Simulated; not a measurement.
**Fe3RhN: which magnetic order is lowest**

Wanted: the moments of Fe3RhN and the energy of each order that was tried.

Method: PBEsol; plane-wave spin-polarised DFT, collinear, PAW, self-consistent single point; PAW set soft_1.

Most raw output is cut from this account.

**1. The structure**

Symmetry: Pm-3m, No. 221, cubic system. Conventional cell: a = 3.839 Å, b = 3.839 Å, c = 3.839 Å, α = 90.00°, β = 90.00°, γ = 90.00°. Nearest to Fe lie 2 N at 1.92 Å. Nearest to Rh lie 12 Fe at 2.71 Å. Nearest to N lie 6 Fe at 1.92 Å. Farther neighbours and most contacts between anions are not listed.

As a file:

```
Fe Rh N
1.0
     3.83944    0.00000    0.00000
     0.00000    3.83944    0.00000
     0.00000    0.00000    3.83944
Fe Rh N
3 1 1
Direct
  0.00000 0.50000 0.50000
  0.50000 0.50000 0.00000
  0.50000 0.00000 0.50000
  0.00000 0.00000 0.00000
  0.50000 0.50000 0.50000
```

**2. Start 1: ferro +++**

The density is converged from the given moments; the state reached depends on that start.

All moments start parallel, the simplest order.

Contents of input.yaml:

```yaml
crystal:
  lattice:
    - [3.8394358033, 0.0, 0.0]
    - [0.0, 3.8394358033, 0.0]
    - [0.0, 0.0, 3.8394358033]
  atoms:
    - { symbol: Fe, position: [0.0, 0.5, 0.5], spin: 2.8 }
    - { symbol: Fe, position: [0.5, 0.5, 0.0], spin: 2.8 }
    - { symbol: Fe, position: [0.5, 0.0, 0.5], spin: 2.8 }
    - { symbol: Rh, position: [0.0, 0.0, 0.0] }
    - { symbol: "N", position: [0.5, 0.5, 0.5] }
magnetization:
  spin_polarized: true
kpoints:
  mp_grid: { grid: [10, 10, 10] }
hamiltonian:
  xc: pbesol
  pseudopotentials: { kind: paw, paw: { folder: soft_1 }, xc_functional: pbe }
scf:
  occupations: { method: fermi_dirac, width: 0.1 }
  lower_state_search: "off"
checkpoint:
  write: ground.run
  compress: false
  write_wavefunctions: false
  write_every: 100000
```

On the command line:

```
$ dft run input.yaml --threads 4 --pin off --max-ram 8192MiB --backend cpu --events-out ev --progress --plain --runs-dir out
```

Elapsed: 11 s, on 4 threads of Arm Neoverse V1, shared host; peak memory 0.49 GiB.

Site moment by atom:

```tsv
atom	site moment (μB)
Fe1	2.34
Fe2	2.34
Fe3	2.34
Rh4	0.88
N5	0.03
```

The run ends ferromagnetic, with moments up to 2.34 μB.

**3. Start 2: ferri ++−**

Now an order with opposed moments, at the same cutoff and smearing.

input.yaml: that of step 2 with these lines changed.

```diff
@@ -8,3 +8,3 @@
     - { symbol: Fe, position: [0.5, 0.5, 0.0], spin: 2.8 }
-    - { symbol: Fe, position: [0.5, 0.0, 0.5], spin: 2.8 }
+    - { symbol: Fe, position: [0.5, 0.0, 0.5], spin: -2.8 }
     - { symbol: Rh, position: [0.0, 0.0, 0.0] }
```

The job ended after 18 s (4 threads; peak memory 0.71 GiB).

Site moment by atom:

```tsv
atom	site moment (μB)
Fe1	2.24
Fe2	2.24
Fe3	-1.87
Rh4	0.38
N5	-0.01
```

The run ends ferrimagnetic, with moments up to 2.24 μB, 52.4 meV an atom above the first run in free energy.

**4. Order 3, typed as antiferro q=(0,0,1/2) +−+−−+**

Wavevectors q are in fractions of the reciprocal vectors of the first cell as typed.

The cell is doubled to 10 atoms to hold this order.

input.yaml, the sections that differ from step 3:

```yaml
crystal:
  lattice:
    - [3.8394358033, 0.0, 0.0]
    - [0.0, 3.8394358033, 0.0]
    - [0.0, 0.0, 7.6788716066]
  atoms:
    - { symbol: Fe, position: [0.0, 0.5, 0.25], spin: 2.8 }
    - { symbol: Fe, position: [0.0, 0.5, 0.75], spin: -2.8 }
    - { symbol: Fe, position: [0.5, 0.5, 0.0], spin: 2.8 }
    - { symbol: Fe, position: [0.5, 0.5, 0.5], spin: -2.8 }
    - { symbol: Fe, position: [0.5, 0.0, 0.25], spin: -2.8 }
    - { symbol: Fe, position: [0.5, 0.0, 0.75], spin: 2.8 }
    - { symbol: Rh, position: [0.0, 0.0, 0.0] }
    - { symbol: Rh, position: [0.0, 0.0, 0.5] }
    - { symbol: "N", position: [0.5, 0.5, 0.25] }
    - { symbol: "N", position: [0.5, 0.5, 0.75] }
kpoints:
  mp_grid: { grid: [10, 10, 5] }
# magnetization, hamiltonian, scf, checkpoint: as in step 3
```

Run time: 35 s. Hardware: 4 threads; peak memory 1 GiB; 2.3 min of CPU time.

Site moment by atom:

```tsv
atom	site moment (μB)
Fe1	2.08
Fe2	-2.08
Fe3	2.07
Fe4	-2.07
Fe5	-2.08
Fe6	2.08
Rh7	0.38
Rh8	-0.38
N9	0.00
N10	0.00
```

The run ends antiferromagnetic, with moments up to 2.08 μB, 40.3 meV an atom above the first run in free energy.

**5. Order 4, typed as antiferro q=(0,1/2,1/2) +−+−+−**

The cell is doubled to 10 atoms to hold this order.

This run holds the same structure in another cell (b 3.839 → 7.679 Å, c 7.679 → 5.430 Å, α 90.0 → 45.0°).

input.yaml, the sections that differ from step 4:

```yaml
crystal:
  lattice:
    - [3.8394358033, 0.0, 0.0]
    - [0.0, 7.6788716066, 0.0]
    - [0.0, 3.8394358033, 3.8394358033]
  atoms:
    - { symbol: Fe, position: [0.0, 0.0, 0.5], spin: 2.8 }
    - { symbol: Fe, position: [0.0, 0.5, 0.5], spin: -2.8 }
    - { symbol: Fe, position: [0.5, 0.25, 0.0], spin: 2.8 }
    - { symbol: Fe, position: [0.5, 0.75, 0.0], spin: -2.8 }
    - { symbol: Fe, position: [0.5, 0.75, 0.5], spin: 2.8 }
    - { symbol: Fe, position: [0.5, 0.25, 0.5], spin: -2.8 }
    - { symbol: Rh, position: [0.0, 0.0, 0.0] }
    - { symbol: Rh, position: [0.0, 0.5, 0.0] }
    - { symbol: "N", position: [0.5, 0.0, 0.5] }
    - { symbol: "N", position: [0.5, 0.5, 0.5] }
kpoints:
  mp_grid: { grid: [10, 5, 10] }
# magnetization, hamiltonian, scf, checkpoint: as in step 4
```

It took 67 s on 4 threads; peak memory 1.5 GiB; 4.4 min of CPU time.

The run ends antiferromagnetic, with moments up to 2.07 μB, 43.3 meV an atom above the first run in free energy.

**6. Order 5, typed as antiferro q=(1/2,1/2,1/2) +−+−+−**

This order needs a doubled cell of 10 atoms.

This run holds the same structure in another cell (a 3.839 → 7.679 Å, b 7.679 → 5.430 Å, α 45.0 → 60.0°, β 90.0 → 45.0°, γ 90.0 → 45.0°).

input.yaml, the sections that differ from step 5:

```yaml
crystal:
  lattice:
    - [7.6788716066, 0.0, 0.0]
    - [3.8394358033, 3.8394358033, 0.0]
    - [3.8394358033, 0.0, 3.8394358033]
  atoms:
    - { symbol: Fe, position: [0.5, 0.5, 0.5], spin: 2.8 }
    - { symbol: Fe, position: [0.0, 0.5, 0.5], spin: -2.8 }
    - { symbol: Fe, position: [0.0, 0.5, 0.0], spin: 2.8 }
    - { symbol: Fe, position: [0.5, 0.5, 0.0], spin: -2.8 }
    - { symbol: Fe, position: [0.0, 0.0, 0.5], spin: 2.8 }
    - { symbol: Fe, position: [0.5, 0.0, 0.5], spin: -2.8 }
    - { symbol: Rh, position: [0.0, 0.0, 0.0] }
    - { symbol: Rh, position: [0.5, 0.0, 0.0] }
    - { symbol: "N", position: [0.75, 0.5, 0.5] }
    - { symbol: "N", position: [0.25, 0.5, 0.5] }
kpoints:
  mp_grid: { grid: [5, 10, 10] }
# magnetization, hamiltonian, scf, checkpoint: as in step 5
```

Elapsed: 14 s, on 4 threads; peak memory 1.1 GiB.

The run ends antiferromagnetic, with moments up to 2.01 μB, 60.6 meV an atom above the first run in free energy.

**7. Ranking**

Lowest of the starts tried; no proof of the ground state. Ranking, by row:

```tsv
typed order	final state	order kept	energy over the lowest (meV an atom)	energy (meV a magnetic atom)	largest moment (μB)	net moment (μB a cell)	atoms
ferro +++	ferromagnetic	yes	0	0	2.336	8.486	5
antiferro q=(0,0,1/2) +-+--+	antiferromagnetic	yes	40.26	67.1	2.076	0	10
antiferro q=(0,1/2,1/2) +-+-+-	antiferromagnetic	yes	43.31	72.19	2.071	0	10
ferri ++-	ferrimagnetic	yes	52.42	87.38	2.242	3.179	5
antiferro q=(1/2,1/2,1/2) +-+-+-	antiferromagnetic	yes	60.6	101	2.007	0	10
```

**8. Results**

```
lowest state found                : ferromagnetic (typed ferro +++)
largest site moment in that state : 2.34 μB
net moment a cell in that state   : 8.49 μB
next state                        : antiferromagnetic, 67.1 meV a magnetic atom higher
```

**Reading.** Of the runs that finished, the ferromagnetic state from the start «ferro +++» lies lowest, with moments up to 2.34 μB, 67 meV a magnetic atom below the next, an antiferromagnetic state. A coupling run on the lowest state with moments reads a negative rotation (-3.5 meV a cell at q = (0.00, 0.00, 0.40) of its cell, a point of a coarse mesh), so another order, collinear or not, may lie lower; for orders in the ranking the self-consistent energies outweigh this reading.

What this leaves open: Only free energies at a smearing of 0.1 eV are compared; with states at the Fermi level the differences shift at zero width. Only 5 distinct collinear end states were compared; further patterns, canted and longer-period orders are not in the ranking. The cell is a computed entry of a database, at its computed volume; whether it is the phase that this substance takes at low temperature was not checked, so the results belong to this structure alone. The self-consistent state leaves out spin–orbit coupling, though moments sit on 4d or 5d atoms. The program's own search for lower states was off in the run that this rests on.

[Logs and program files are shortened in this print: banners, set-up blocks, solver, clock and traceback lines can be left out without a mark of their own.]

[Logs are printed without paths, hosts, clocks, repeated set-up lines and the standing remarks that a program may print on its own settings, such as how far it seeks lower states.]

[Hosts, paths, dates, database ids (printed as entryN), source tags and the programs' standing remarks are cut or masked in the printed files.]

[Where a cell is said to come from a database of computed structures, the database is the Materials Project.]
